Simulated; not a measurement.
# Lattice dynamics of YAs (Fm-3m)

Wanted: phonon frequencies of YAs (Fm-3m) and what follows from them.

Method: DFT PBEsol, scalar-relativistic, plane waves, PAW; PAW set soft_1.

The database entry behind the starting cell differs from later determinations by our own check (about 0.4 % long), so it need not match the best structure at ambient conditions.

### Step 1. The starting structure

The structure is cubic, space group Fm-3m (No. 225). Conventional cell: a = 5.810 Å, b = 5.810 Å, c = 5.810 Å, α = 90.00°, β = 90.00°, γ = 90.00°. Y has 6 As at 2.90 Å nearest. As has 6 Y at 2.90 Å nearest. Farther neighbours are not listed.

### Step 2. Bringing the structure to rest

The cell and atoms are relaxed, since residual forces and stress would shift the frequencies.

input.yaml

```yaml
crystal:
  lattice:
    - [0.0, 2.905, 2.905]
    - [2.905, 0.0, 2.905]
    - [2.905, 2.905, 0.0]
  atoms:
    - { symbol: "Y", position: [0.5, 0.5, 0.5] }
    - { symbol: As, position: [0.0, 0.0, 0.0] }
kpoints:
  mp_grid: { grid: [12, 12, 12] }
hamiltonian:
  xc: pbesol
  pseudopotentials: { kind: paw, paw: { folder: soft_1 }, xc_functional: pbe }
scf:
  occupations: { method: gaussian, width: 0.1 }
output:
  forces: true
  stress: true
  eigenvalues: true
relax:
  adjacent_minimum: "off"
  f_tol: 0.005
  max_steps: 80
  cell: { stress_tol: 0.05 }
```

Started as:

```
$ dft run input.yaml --threads 4 --pin off --max-ram 10240MiB --backend cpu --events-out ev --progress --plain --runs-dir out
```

Numbers of over 12 decimals in the logs are rounded to 6 here.

What it wrote:

```text
Engine: dft, aarch64-unknown-linux-gnu
Pseudopotentials: kind: paw
Pseudopotential: Y, paw, valence charge 11, recommended cutoff 420 eV (normal), soft_1/Y.paw
Pseudopotential: As, paw, valence charge 15, recommended cutoff 420 eV (normal), soft_1/As.paw
Functional definition: PBEsol
  exchange = pbesol_x
  correlation = pbesol_c
Crystal: 2 atoms, lattice volume = 49.031 Å³
Basis set: ecut = 420 eV, 941 PW (Γ), exchange–correlation on 60×60×60 points (8 copies of the dense FFT grid, shifted against one another)
Bands: 17, of which v1, the nominal top of the filled ones, is band 13 counted from 1 (12 counted from 0)
Symmetry: 48 space group operations
Space group: Fm-3m (ITA 225), of the structure as read, at distance tolerance 3.7e-5 Å
k-points: 72 of 1728
Non-local potential: Y, projectors of the file, l = 0: 3, l = 1: 2, l = 2: 2, l = 3: 1
Non-local potential: As, projectors of the file, l = 0: 2, l = 1: 2, l = 2: 3, l = 3: 1
PAW form: soft (Blöchl's): semilocal exchange-correlation on the pseudo side does not see the compensation charge
PAW frozen core: Y, regenerated for the run's functional, and the local potential with it (the file was generated under x = pbe(κ = 0.804, μ = 0.219515), c = pbe(β = 0.066725))
PAW frozen core: As, regenerated for the run's functional, and the local potential with it (the file was generated under x = pbe(κ = 0.804, μ = 0.219515), c = pbe(β = 0.066725))
PAW one-centre angular grid: Y, 590 points (default); XC on 64 Gauss nodes
PAW one-centre angular grid: As, 590 points (default); XC on 64 Gauss nodes
Initial density: superposition of atomic densities (chi_scale 0.1, normalization cell, long waves kept (reshape's long-wave potential 0.00 eV rms))
Initial wavefunctions: pseudopotential atomic-orbital guess
Functional: x = pbesol(κ = 0.804, μ = 0.123457), c = pbesol(β = 0.046)
SCF iter   1: F=—  HF=-8611.465794 eV  |F-HF|=—  |Δ(HF+E_count)|=         —  Δρ=3.46e-2  dr2=5.25e-1  ethr=3.10e-3  ⟨swp⟩=5.8  Hψ=5624  notcnv=0
preconditioner: auto → Kerker (q_TF=auto, 2.455 Å⁻¹)  [metal: Δε(μ)=0.109 eV  Ē_g=7.125 eV  σ=0.100 eV  W_gap=0.48  n_scr=14 (ndim 8)  ℏωp=15.0 eV  f_vac=0.000  D(μ)=0.24/eV (n_scr^D=0)]
SCF iter   2: F=—  HF=-8611.338451 eV  |F-HF|=—  |Δ(HF+E_count)|=   1.27e-1  Δρ=1.97e-2  dr2=1.47e-1  ethr=2.02e-3  ⟨swp⟩=2.0  Hψ=2074  notcnv=0  defer=1
preconditioner: auto → none  [insulator: Δε(μ)=0.202 eV  Ē_g=7.291 eV  σ=0.100 eV  W_gap=0.51  n_scr=14 (ndim 8)  ℏωp=15.0 eV  f_vac=0.000  D(μ)=0.28/eV (n_scr^D=0)  ε∞_Penn≈5.2]
SCF iter   3: F=—  HF=-8611.308100 eV  |F-HF|=—  |Δ(HF+E_count)|=   3.04e-2  Δρ=4.53e-3  dr2=1.66e-2  ethr=5.67e-4  ⟨swp⟩=2.0  Hψ=2374  notcnv=0  defer=1
SCF iter   4: F=—  HF=-8611.297542 eV  |F-HF|=—  |Δ(HF+E_count)|=   1.06e-2  Δρ=5.96e-4  dr2=1.51e-4  ethr=6.38e-5  ⟨swp⟩=2.0  Hψ=2346  notcnv=0  defer=1
SCF iter   5: F=—  HF=-8611.297764 eV  |F-HF|=—  |Δ(HF+E_count)|=   2.22e-4  Δρ=2.15e-4  dr2=3.57e-5  ethr=5.80e-7  ⟨swp⟩=2.0  Hψ=2160  notcnv=0  defer=1
SCF iter   6: F=—  HF=-8611.297751 eV  |F-HF|=—  |Δ(HF+E_count)|=   1.28e-5  Δρ=5.18e-5  dr2=5.76e-7  ethr=1.37e-7  ⟨swp⟩=2.0  Hψ=2152  notcnv=0  defer=1
SCF iter   7: F=-8611.297751 eV  HF=-8611.297751 eV  |F-HF|=2.31e-8  |Δ(HF+E_count)|=   3.57e-7  Δρ=9.82e-6  dr2=4.40e-8  ethr=3.85e-10  ⟨swp⟩=5.4  Hψ=5946  notcnv=0
SCF 1 converged in 7 iterations: F = -8611.297751 eV  dr2 = 4.40e-8
  greatest PAW one-centre occupation: 0.999 electrons in one spin orbital (limit 2), on the As atom at site 1 (counted from 0), in its partial waves of l = 2
relax step   1: F+E_penalty+E_count = -8611.29775062 eV  Δ(F+E_penalty+E_count) = +0.000e0 eV  max|allowed force component| = 2.035e-29 eV/Å  Δτ_max = 0.0000 Å  P = -2.489 GPa  Ω = 49.031 Å³  (7 SCF iters, dr2 threshold 1.00e-7 eV, accepted)
Crystal: 2 atoms, lattice volume = 45.824 Å³
Basis set: ecut = 420 eV, 893 PW (Γ), exchange–correlation on 60×60×60 points (8 copies of the dense FFT grid, shifted against one another)
Initial density: handed on by an earlier stage of this run
Initial wavefunctions: those handed on with the density
iter 1 solved again at ethr=2.86e-5 eV; its pass at ethr=3.10e-3 eV (dr2=7.43e-3 eV) is discarded
SCF iter   1: F=—  HF=-8611.297254 eV  |F-HF|=—  |Δ(HF+E_count)|=         —  Δρ=2.95e-3  dr2=7.57e-3  ethr=2.86e-5  ⟨swp⟩=1.0  Hψ=7715  notcnv=0
preconditioner: auto → Kerker (q_TF=auto, 2.482 Å⁻¹)  [metal: Δε(μ)=0.116 eV  Ē_g=7.635 eV  σ=0.100 eV  W_gap=0.49  n_scr=14 (ndim 8)  ℏωp=15.5 eV  f_vac=0.000  D(μ)=0.25/eV (n_scr^D=0)]
SCF iter   2: F=—  HF=-8611.295369 eV  |F-HF|=—  |Δ(HF+E_count)|=   1.88e-3  Δρ=1.63e-3  dr2=2.11e-3  ethr=2.86e-5  ⟨swp⟩=2.0  Hψ=1338  notcnv=0
SCF iter   3: F=—  HF=-8611.294645 eV  |F-HF|=—  |Δ(HF+E_count)|=   7.24e-4  Δρ=4.16e-4  dr2=9.50e-5  ethr=8.12e-6  ⟨swp⟩=2.0  Hψ=2084  notcnv=0
SCF iter   4: F=—  HF=-8611.294601 eV  |F-HF|=—  |Δ(HF+E_count)|=   4.39e-5  Δρ=2.27e-4  dr2=3.65e-5  ethr=3.65e-7  ⟨swp⟩=2.0  Hψ=2087  notcnv=0
SCF iter   5: F=—  HF=-8611.294596 eV  |F-HF|=—  |Δ(HF+E_count)|=   5.11e-6  Δρ=7.19e-5  dr2=3.58e-6  ethr=1.41e-7  ⟨swp⟩=2.1  Hψ=1423  notcnv=0
SCF iter   6: F=-8611.294595 eV  HF=-8611.294595 eV  |F-HF|=4.06e-8  |Δ(HF+E_count)|=   5.46e-7  Δρ=9.97e-6  dr2=5.76e-8  ethr=7.69e-10  ⟨swp⟩=3.4  Hψ=5243  notcnv=0
SCF 2 converged in 6 iterations: F = -8611.294595 eV  dr2 = 5.76e-8
relax step   2: F+E_penalty+E_count = -8611.29459543 eV  Δ(F+E_penalty+E_count) = +3.155e-3 eV  max|allowed force component| = 3.629e-29 eV/Å  Δτ_max = 0.0000 Å  P = +3.147 GPa  Ω = 45.824 Å³  energy of the carried Pulay correction = +2.451e-4 eV  (6 SCF iters, dr2 threshold 2.00e-7 eV, rejected (line search))
Crystal: 2 atoms, lattice volume = 47.561 Å³
iter 1 solved again at ethr=9.72e-6 eV; its pass at ethr=3.10e-3 eV (dr2=2.53e-3 eV) is discarded
SCF iter   1: F=—  HF=-8611.311103 eV  |F-HF|=—  |Δ(HF+E_count)|=         —  Δρ=1.67e-3  dr2=2.61e-3  ethr=9.72e-6  ⟨swp⟩=1.0  Hψ=7533  notcnv=0
preconditioner: auto → none  [insulator: Δε(μ)=0.197 eV  Ē_g=7.547 eV  σ=0.100 eV  W_gap=0.58  n_scr=14 (ndim 8)  ℏωp=15.2 eV  f_vac=0.000  D(μ)=0.29/eV (n_scr^D=0)  ε∞_Penn≈5.1]
SCF iter   2: F=—  HF=-8611.310312 eV  |F-HF|=—  |Δ(HF+E_count)|=   7.92e-4  Δρ=7.57e-4  dr2=3.76e-4  ethr=9.72e-6  ⟨swp⟩=2.2  Hψ=1653  notcnv=0
SCF iter   3: F=—  HF=-8611.310208 eV  |F-HF|=—  |Δ(HF+E_count)|=   1.04e-4  Δρ=3.32e-4  dr2=3.78e-5  ethr=1.45e-6  ⟨swp⟩=3.0  Hψ=2046  notcnv=0
SCF iter   4: F=—  HF=-8611.310205 eV  |F-HF|=—  |Δ(HF+E_count)|=   2.50e-6  Δρ=4.10e-5  dr2=7.44e-7  ethr=1.45e-7  ⟨swp⟩=3.0  Hψ=2197  notcnv=0
SCF iter   5: F=—  HF=-8611.310207 eV  |F-HF|=—  |Δ(HF+E_count)|=   2.03e-6  Δρ=1.16e-5  dr2=1.63e-8  ethr=2.86e-9  ⟨swp⟩=2.0  Hψ=2084  notcnv=0
SCF iter   6: F=—  HF=-8611.310207 eV  |F-HF|=—  |Δ(HF+E_count)|=   2.64e-8  Δρ=1.33e-6  dr2=2.55e-10  ethr=6.27e-11  ⟨swp⟩=2.0  Hψ=2001  notcnv=0
SCF iter   7: F=-8611.310207 eV  HF=-8611.310207 eV  |F-HF|=0.00e0  |Δ(HF+E_count)|=  3.02e-10  Δρ=7.00e-8  dr2=1.19e-12  ethr=1.00e-12  ⟨swp⟩=5.9  Hψ=5421  notcnv=0
SCF 3 converged in 7 iterations: F = -8611.310207 eV  dr2 = 1.19e-12
relax step   3: F+E_penalty+E_count = -8611.31020715 eV  Δ(F+E_penalty+E_count) = -1.246e-2 eV  max|allowed force component| = 9.762e-30 eV/Å  Δτ_max = 0.0000 Å  P = -0.142 GPa  Ω = 47.561 Å³  energy of the carried Pulay correction = +1.103e-4 eV  (7 SCF iters, accepted)
[...]
relax step   4: F+E_penalty+E_count = -8611.31025003 eV  Δ(F+E_penalty+E_count) = -4.288e-5 eV  max|allowed force component| = 3.668e-29 eV/Å  Δτ_max = 0.0000 Å  P = +0.007 GPa  Ω = 47.475 Å³  energy of the carried Pulay correction = +1.169e-4 eV  (4 SCF iters, dr2 threshold 5.04e-8 eV, accepted)
Initial wavefunctions: pseudopotential atomic-orbital guess (no wavefunctions were taken with the density)
iter 1 solved again at ethr=3.30e-8 eV; its pass at ethr=3.10e-3 eV (dr2=8.59e-6 eV) is discarded
SCF iter   1: F=—  HF=-8611.310144 eV  |F-HF|=—  |Δ(HF+E_count)|=         —  Δρ=1.72e-5  dr2=2.92e-8  ethr=3.30e-8  ⟨swp⟩=3.2  Hψ=9061  notcnv=0
preconditioner: auto → none  [insulator: Δε(μ)=0.208 eV  Ē_g=7.526 eV  σ=0.100 eV  W_gap=0.54  n_scr=14 (ndim 8)  ℏωp=15.2 eV  f_vac=0.000  D(μ)=0.28/eV (n_scr^D=0)  ε∞_Penn≈5.1]
SCF iter   2: F=—  HF=-8611.310143 eV  |F-HF|=—  |Δ(HF+E_count)|=   6.16e-7  Δρ=9.33e-6  dr2=1.07e-8  ethr=1.12e-10  ⟨swp⟩=2.0  Hψ=2126  notcnv=0
SCF iter   3: F=—  HF=-8611.310143 eV  |F-HF|=—  |Δ(HF+E_count)|=   9.58e-9  Δρ=2.82e-6  dr2=1.23e-9  ethr=4.10e-11  ⟨swp⟩=2.0  Hψ=1503  notcnv=0
SCF iter   4: F=—  HF=-8611.310143 eV  |F-HF|=—  |Δ(HF+E_count)|=  9.24e-10  Δρ=5.94e-7  dr2=2.87e-10  ethr=4.73e-12  ⟨swp⟩=2.0  Hψ=2087  notcnv=0
SCF iter   5: F=-8611.310143 eV  HF=-8611.310143 eV  |F-HF|=7.28e-12  |Δ(HF+E_count)|=  6.91e-11  Δρ=1.47e-7  dr2=2.59e-12  ethr=1.00e-12  ⟨swp⟩=4.0  Hψ=5690  notcnv=0
SCF 5 converged in 5 iterations: F = -8611.310143 eV  dr2 = 2.59e-12
relax step   5: F+E_penalty+E_count = -8611.31014295 eV  Δ(F+E_penalty+E_count) = +1.071e-4 eV  max|allowed force component| = 5.391e-29 eV/Å  Δτ_max = 0.0000 Å  P = +0.006 GPa  Ω = 47.475 Å³  stress off target by 5.68e-3 GPa  SCF on the basis re-selected at this cell (its energy is not comparable with the rows above)  (5 SCF iters)
basis re-selected at this cell: Δ(F+E_penalty+E_count) = +1.071e-4 eV, ΔP = -0.001 GPa vs the last step (what re-selecting the basis moved, of the pressure what is left beyond the Pulay correction that the steps carried, after the strain that the cell walked since its last selection, with what the two solves' SCF thresholds leave and, on support functions, any second-order correction that the steps lacked; it is no m [...]
SCF converged after 5 iterations
Free energy (F): -8611.310143 eV
Harris-Foulkes:  -8611.310143 eV  (|F-HF|=7.28e-12)
Internal energy: -8611.308722 eV  (E = F + TS)
E sigma→0 (E₀):  -8611.309433 eV
Entropy (-TS):   -0.001421 eV (-0.710 meV/atom)
Fermi energy:    10.657355 eV
--- Per-component energies (eV) ---
  E_band       = -318.427879
  E_kinetic    = 416.083788
  E_local      = -2548.613867  (includes V_loc(G=0)·N_el)
  E_nonlocal   = -364.657098
  E_hartree    = 1306.159402
  E_xc         = -249.221579
  E_vxc        = -281.291534  (∫ρ·V_xc dr)
  E_paw        = -4734.639743  (= ΣΔE_a)
  E_vpaw       = -152.267934  (= ΣTr[D̂ρ^β])
  E_aug_tail   = 0.000013  (compensation charges beyond the density's cutoff)
  E_ewald      = -2437.534841
  E_core_change = 1.115204  (= ΣΔE_core)
  E_smearing   = -0.001421  (= −TS)
  E_closure    = 0.000000  (closes the sum)
  Σ components = -8611.310143   (vs F -8611.310143, Δ=0.00e0)
--- Forces (eV/Å), atoms counted from 1 ---
  atom   1  Y     -0.00000000     0.00000000    -0.00000000
  atom   2  As     0.00000000    -0.00000000     0.00000000
  max |Σ_I F_I| component: 9.41e-29 eV/Å
--- Stress (GPa, compression-positive) ---
        0.005679      -0.000000       0.000000
       -0.000000       0.005679      -0.000000
       -0.000000      -0.000000       0.005679
  P = ⅓ Tr σ = 0.0057 GPa (0.057 kbar)
--- Band table (eV; the first three rows and the last of 72) ---
  k-point 0: bands = [... 9 lower, -0.4301, 11.1788, 11.1788, 11.1788, 12.0126, 12.0126, 12.0126, 12.8374]
  k-point 1: bands = [... 9 lower, -0.3480, 10.4096, 10.7097, 10.7097, 12.1813, 12.1813, 12.3047, 13.3763]
  k-point 2: bands = [... 9 lower, -0.1144, 9.2199, 10.0050, 10.0050, 12.5052, 12.5052, 12.5175, 14.4571]
  k-point 71: bands = [... 9 lower, 0.8220, 8.2133, 8.2133, 8.2833, 13.4492, 13.4492, 14.5613, 15.2544]
--- Relaxed structure (4 steps of the walk, 3 accepted, 1 SCFs on fresh bases) ---
  F+E_penalty+E_count = -8611.31014295 eV   max|allowed force component| = 5.391e-29 eV/Å   (the final SCF, on the basis selected at the relaxed cell)
  cell:  # Å, volume = 47.4749 Å³
    - [0, 2.873942, 2.873942]
    - [2.873942, 0, 2.873942]
    - [2.873942, 2.873942, 0]
  atoms:
    - { symbol: Y, position: [0.500000, 0.500000, 0.500000] }
    - { symbol: As, position: [0, 0, 0] }
```

Run time: 4 s. Hardware: 4 threads of Arm Neoverse V2, shared host; peak memory 0.4 GiB; 14 s of CPU time.

Relaxation path:

```tsv
step	energy less that of the first step (eV)	largest force component (eV/Å)	pressure (GPa)	volume (Å³)
1	0.0000	0.0000	-2.49	49.03
2	0.0032	0.0000	3.15	45.82
3	-0.0125	0.0000	-0.14	47.56
4	-0.0125	0.0000	0.01	47.47
5*	-0.0124	0.0000	0.01	47.47
```

Relaxation steps marked * repeat the geometry before them on a plane-wave basis chosen anew for their cell, so energy and pressure can jump there. Relaxation step 2 was tried and not accepted.

Forces are held to the 48 operations that the run works with; a distortion that breaks them can't arise in this run.

```tsv
conventional cell, symmetrised	before	after	change
a (Å)	5.810	5.748	-1.1 %
b (Å)	5.810	5.748	-1.1 %
c (Å)	5.810	5.748	-1.1 %
volume (Å³/atom)	24.52	23.74	-3.2 %
```

Final coordinates:

```
Y As
1.0
     0.00000    2.87394    2.87394
     2.87394    0.00000    2.87394
     2.87394    2.87394    0.00000
Y As
1 1
Direct
  0.50000 0.50000 0.50000
  0.00000 0.00000 0.00000
```

This step gave:

* pressure: 0.005679 GPa
* volume per atom: 23.74 Å³
* gap on the k-mesh: 0 eV

In this step the volume went from 24.52 to 23.74 Å³/atom.

### Step 3. Tight relaxation

Phonons need a cell at rest on their own settings, so the relaxation is repeated with tight tolerances on forces and stress, using the mesh and the filling of the phonon run that follows.

input.yaml, the sections that differ from step 2:

```yaml
crystal:
  lattice:
    - [0.0, 2.8739422621, 2.8739422621]
    - [2.8739422621, 0.0, 2.8739422621]
    - [2.8739422621, 2.8739422621, 0.0]
  atoms:
    - { symbol: "Y", position: [0.5, 0.5, 0.5] }
    - { symbol: As, position: [0.0, 0.0, 0.0] }
scf:
  occupations: { method: methfessel_paxton, width: 0.2 }
relax:
  adjacent_minimum: "off"
  f_tol: 0.001
  max_steps: 60
  cell: { stress_tol: 0.01 }
# kpoints, hamiltonian, output: as in step 2
```

What it wrote:

```text
[...]
Crystal: 2 atoms, lattice volume = 47.475 Å³
Basis set: ecut = 420 eV, 941 PW (Γ), exchange–correlation on 60×60×60 points (8 copies of the dense FFT grid, shifted against one another)
Bands: 17, of which v1, the nominal top of the filled ones, is band 13 counted from 1 (12 counted from 0)
Symmetry: 48 space group operations
[...]
k-points: 72 of 1728
[...]
k-point 71: bands = [... 9 lower, 0.8212, 8.2119, 8.2119, 8.2820, 13.4470, 13.4470, 14.5586, 15.2515]
--- Relaxed structure (3 steps of the walk, 2 accepted, 1 SCFs on fresh bases) ---
[...]
cell:  # Å, volume = 47.4818 Å³
    - [0, 2.874081, 2.874081]
    - [2.874081, 0, 2.874081]
    - [2.874081, 2.874081, 0]
  atoms:
    - { symbol: Y, position: [0.5, 0.5, 0.5] }
    - { symbol: As, position: [0, 0, 0] }
[key lines of the parts left out:]
SCF converged after 8 iterations
Free energy (F): -8611.309618 eV
Fermi energy:    10.641111 eV
P = ⅓ Tr σ = -0.0001 GPa (-0.001 kbar)
```

Elapsed: 3.3 s, on 4 threads; peak memory 0.4 GiB.

Little changed from the start: no atom moved by 0.005 Å and no cell edge by 0.1 %.

This step gave:

| Item | Value |
| --- | --- |
| pressure | -6.72e-5 GPa |

The forces vanish by symmetry and the pressure is 0.000 GPa, within the tolerances set. The cell now holds 23.74 Å³/atom.

### Step 4. Modes at Γ

The zone centre comes first: it holds the modes that light can see, as far as symmetry allows. No field response is asked, since the mesh shows no gap.

input.yaml, the sections that differ from step 3:

```yaml
crystal:
  lattice:
    - [0.0, 2.8740814687, 2.8740814687]
    - [2.8740814687, 0.0, 2.8740814687]
    - [2.8740814687, 2.8740814687, 0.0]
  atoms:
    - { symbol: "Y", position: [0.5, 0.5, 0.5] }
    - { symbol: As, position: [0.0, 0.0, 0.0] }
output:
  eigenvalues: true
phonons:
  method: dfpt
# kpoints, hamiltonian, scf: as in step 3
# relax: removed
```

What it wrote:

```text
[...]
Crystal: 2 atoms, lattice volume = 47.482 Å³
Basis set: ecut = 420 eV, 941 PW (Γ), exchange–correlation on 60×60×60 points (8 copies of the dense FFT grid, shifted against one another)
Bands: 17, of which v1, the nominal top of the filled ones, is band 13 counted from 1 (12 counted from 0)
Symmetry: 48 space group operations
k-points: 163 of 1728 (irreducible under 8 space group operations, time reversal used)
[...]
SCF iter   1: F=—  HF=-8611.483951 eV  |F-HF|=—  |Δ(HF+E_count)|=         —  Δρ=3.54e-2  dr2=5.34e-1  ethr=3.10e-3  ⟨swp⟩=5.3  Hψ=12344  notcnv=0
[...]
SCF iter  10: F=-8611.309618 eV  HF=-8611.309618 eV  |F-HF|=3.64e-12  |Δ(HF+E_count)|=  1.82e-12  S|Δr|=    0.00e0  Δρ=1.89e-8  dr2=8.60e-14  ethr=1.00e-12  ⟨swp⟩=5.2  Hψ=11109  notcnv=0
the search or the solves at the SCF's close seem to have found levels that the self-consistency loop had missed (the run counts 2). By its estimate they hold under 1e-12 electrons; where the run keeps them, the occupations were computed again with them
SCF 1 converged in 10 iterations: F = -8611.309618 eV  dr2 = 8.60e-14
[...]
DFPT response loops at Γ: preconditioner auto → Kerker (q_TF=auto, 2.468 Å⁻¹) (partly filled bands, converged f_vac=0.000); β = 1.00, the filter's whole step (`scf.mixing.beta` (0.50) is not read by the response loops under this deck's `scf.mixing.preconditioner`; to damp them name `kerker` or `kerker_dos`, under which they read `scf.mixing.beta`, and type it under 1.00, their step now; both keys bind the ground state too); Broyden in place of MSR1
SCF converged after 10 iterations
[...]
Free energy (F): -8611.309618 eV
[...]
Internal energy: -8611.309545 eV  (E = F + TS)
E sigma→0 (E₀):  -8611.309600 eV
Entropy (-TS):   -0.000073 eV (-0.037 meV/atom)
Fermi energy:    10.641111 eV
[...]
--- Band table (eV; the first three rows and the last of 163) ---
  k-point 0: bands = [... 9 lower, -0.4308, 11.1773, 11.1773, 11.1773, 12.0106, 12.0106, 12.0106, 12.8352]
  k-point 1: bands = [... 9 lower, -0.3488, 10.4081, 10.7082, 10.7082, 12.1792, 12.1792, 12.3027, 13.3741]
  k-point 2: bands = [... 9 lower, -0.1152, 9.2184, 10.0036, 10.0036, 12.5030, 12.5030, 12.5154, 14.4548]
  k-point 162: bands = [... 9 lower, 0.8212, 8.2119, 8.2119, 8.2820, 13.4470, 13.4470, 14.5586, 15.2515]
--- Phonons (Γ-DFPT): 2 representative perturbations + reference, on 163 of 1728 k-points (Σ response iterations 6) ---
  k mesh reduced under 8 symmetry operations, with k and −k counted as one. Each operation leaves every solved perturbation unchanged. A smaller set is not used because it would not reduce the number of displacements times k-points to solve
  ASR residual: 3.875e-5 → 0.000e0 eV/Å²; symmetrization residual: 1.322e-5 eV/Å²
  ASR residual per site (eV/Å²): 1.98e-5 3.87e-5
  Γ frequencies (cm⁻¹): 0.00 0.00 0.00 188.54 188.54 188.54
  non-analytic LO–TO correction: not included (Born effective charges unavailable; polar crystals: no LO–TO splitting at Γ)
```

Elapsed: 8.7 s, on 4 threads; peak memory 0.69 GiB; 32 s of CPU time.

The column dr2 measures how far the density is from self-consistency, as an energy; F and HF (Harris–Foulkes) agree once it is small.

Numbers from this step:

- sum-rule residual before enforcement: 3.87e-5 eV/Å²
- point group: m-3m
- highest optical mode at the zone centre (no LO-TO term): 188.5 cm⁻¹
- lowest optical zone-centre mode: 188.5 cm⁻¹

Patterns of degenerate modes are one choice out of their space. Modes at Γ, with each element's share of the kinetic energy:

```tsv
mode	frequency (cm⁻¹)	symmetry	Y %	As %
1	0.0	acoustic	54	46
2	0.0	acoustic	54	46
3	0.0	acoustic	54	46
4	188.5	T1u	46	54
5	188.5	T1u	46	54
6	188.5	T1u	46	54
```

Displacements in mode 5 (188.5 cm⁻¹), the largest set to 1:
```
Y1  -0.84  0.00  0.00
As2  1.00  0.00  0.00
```

Before it was imposed, the acoustic sum rule was missed by 3.9e-5 eV/Å². Small misses are needed for a sound result but don't prove that mesh and cutoff are converged. The lowest optical mode is real, 189 cm⁻¹.

(Continued in part 2 of 2.)

[Logs are printed without paths, hosts, clocks, repeated set-up lines and the standing remarks that a program may print on its own settings, such as how far it seeks lower states.]

[Hosts, paths, dates, database ids (printed as entryN), source tags and the programs' standing remarks are cut or masked in the printed files.]
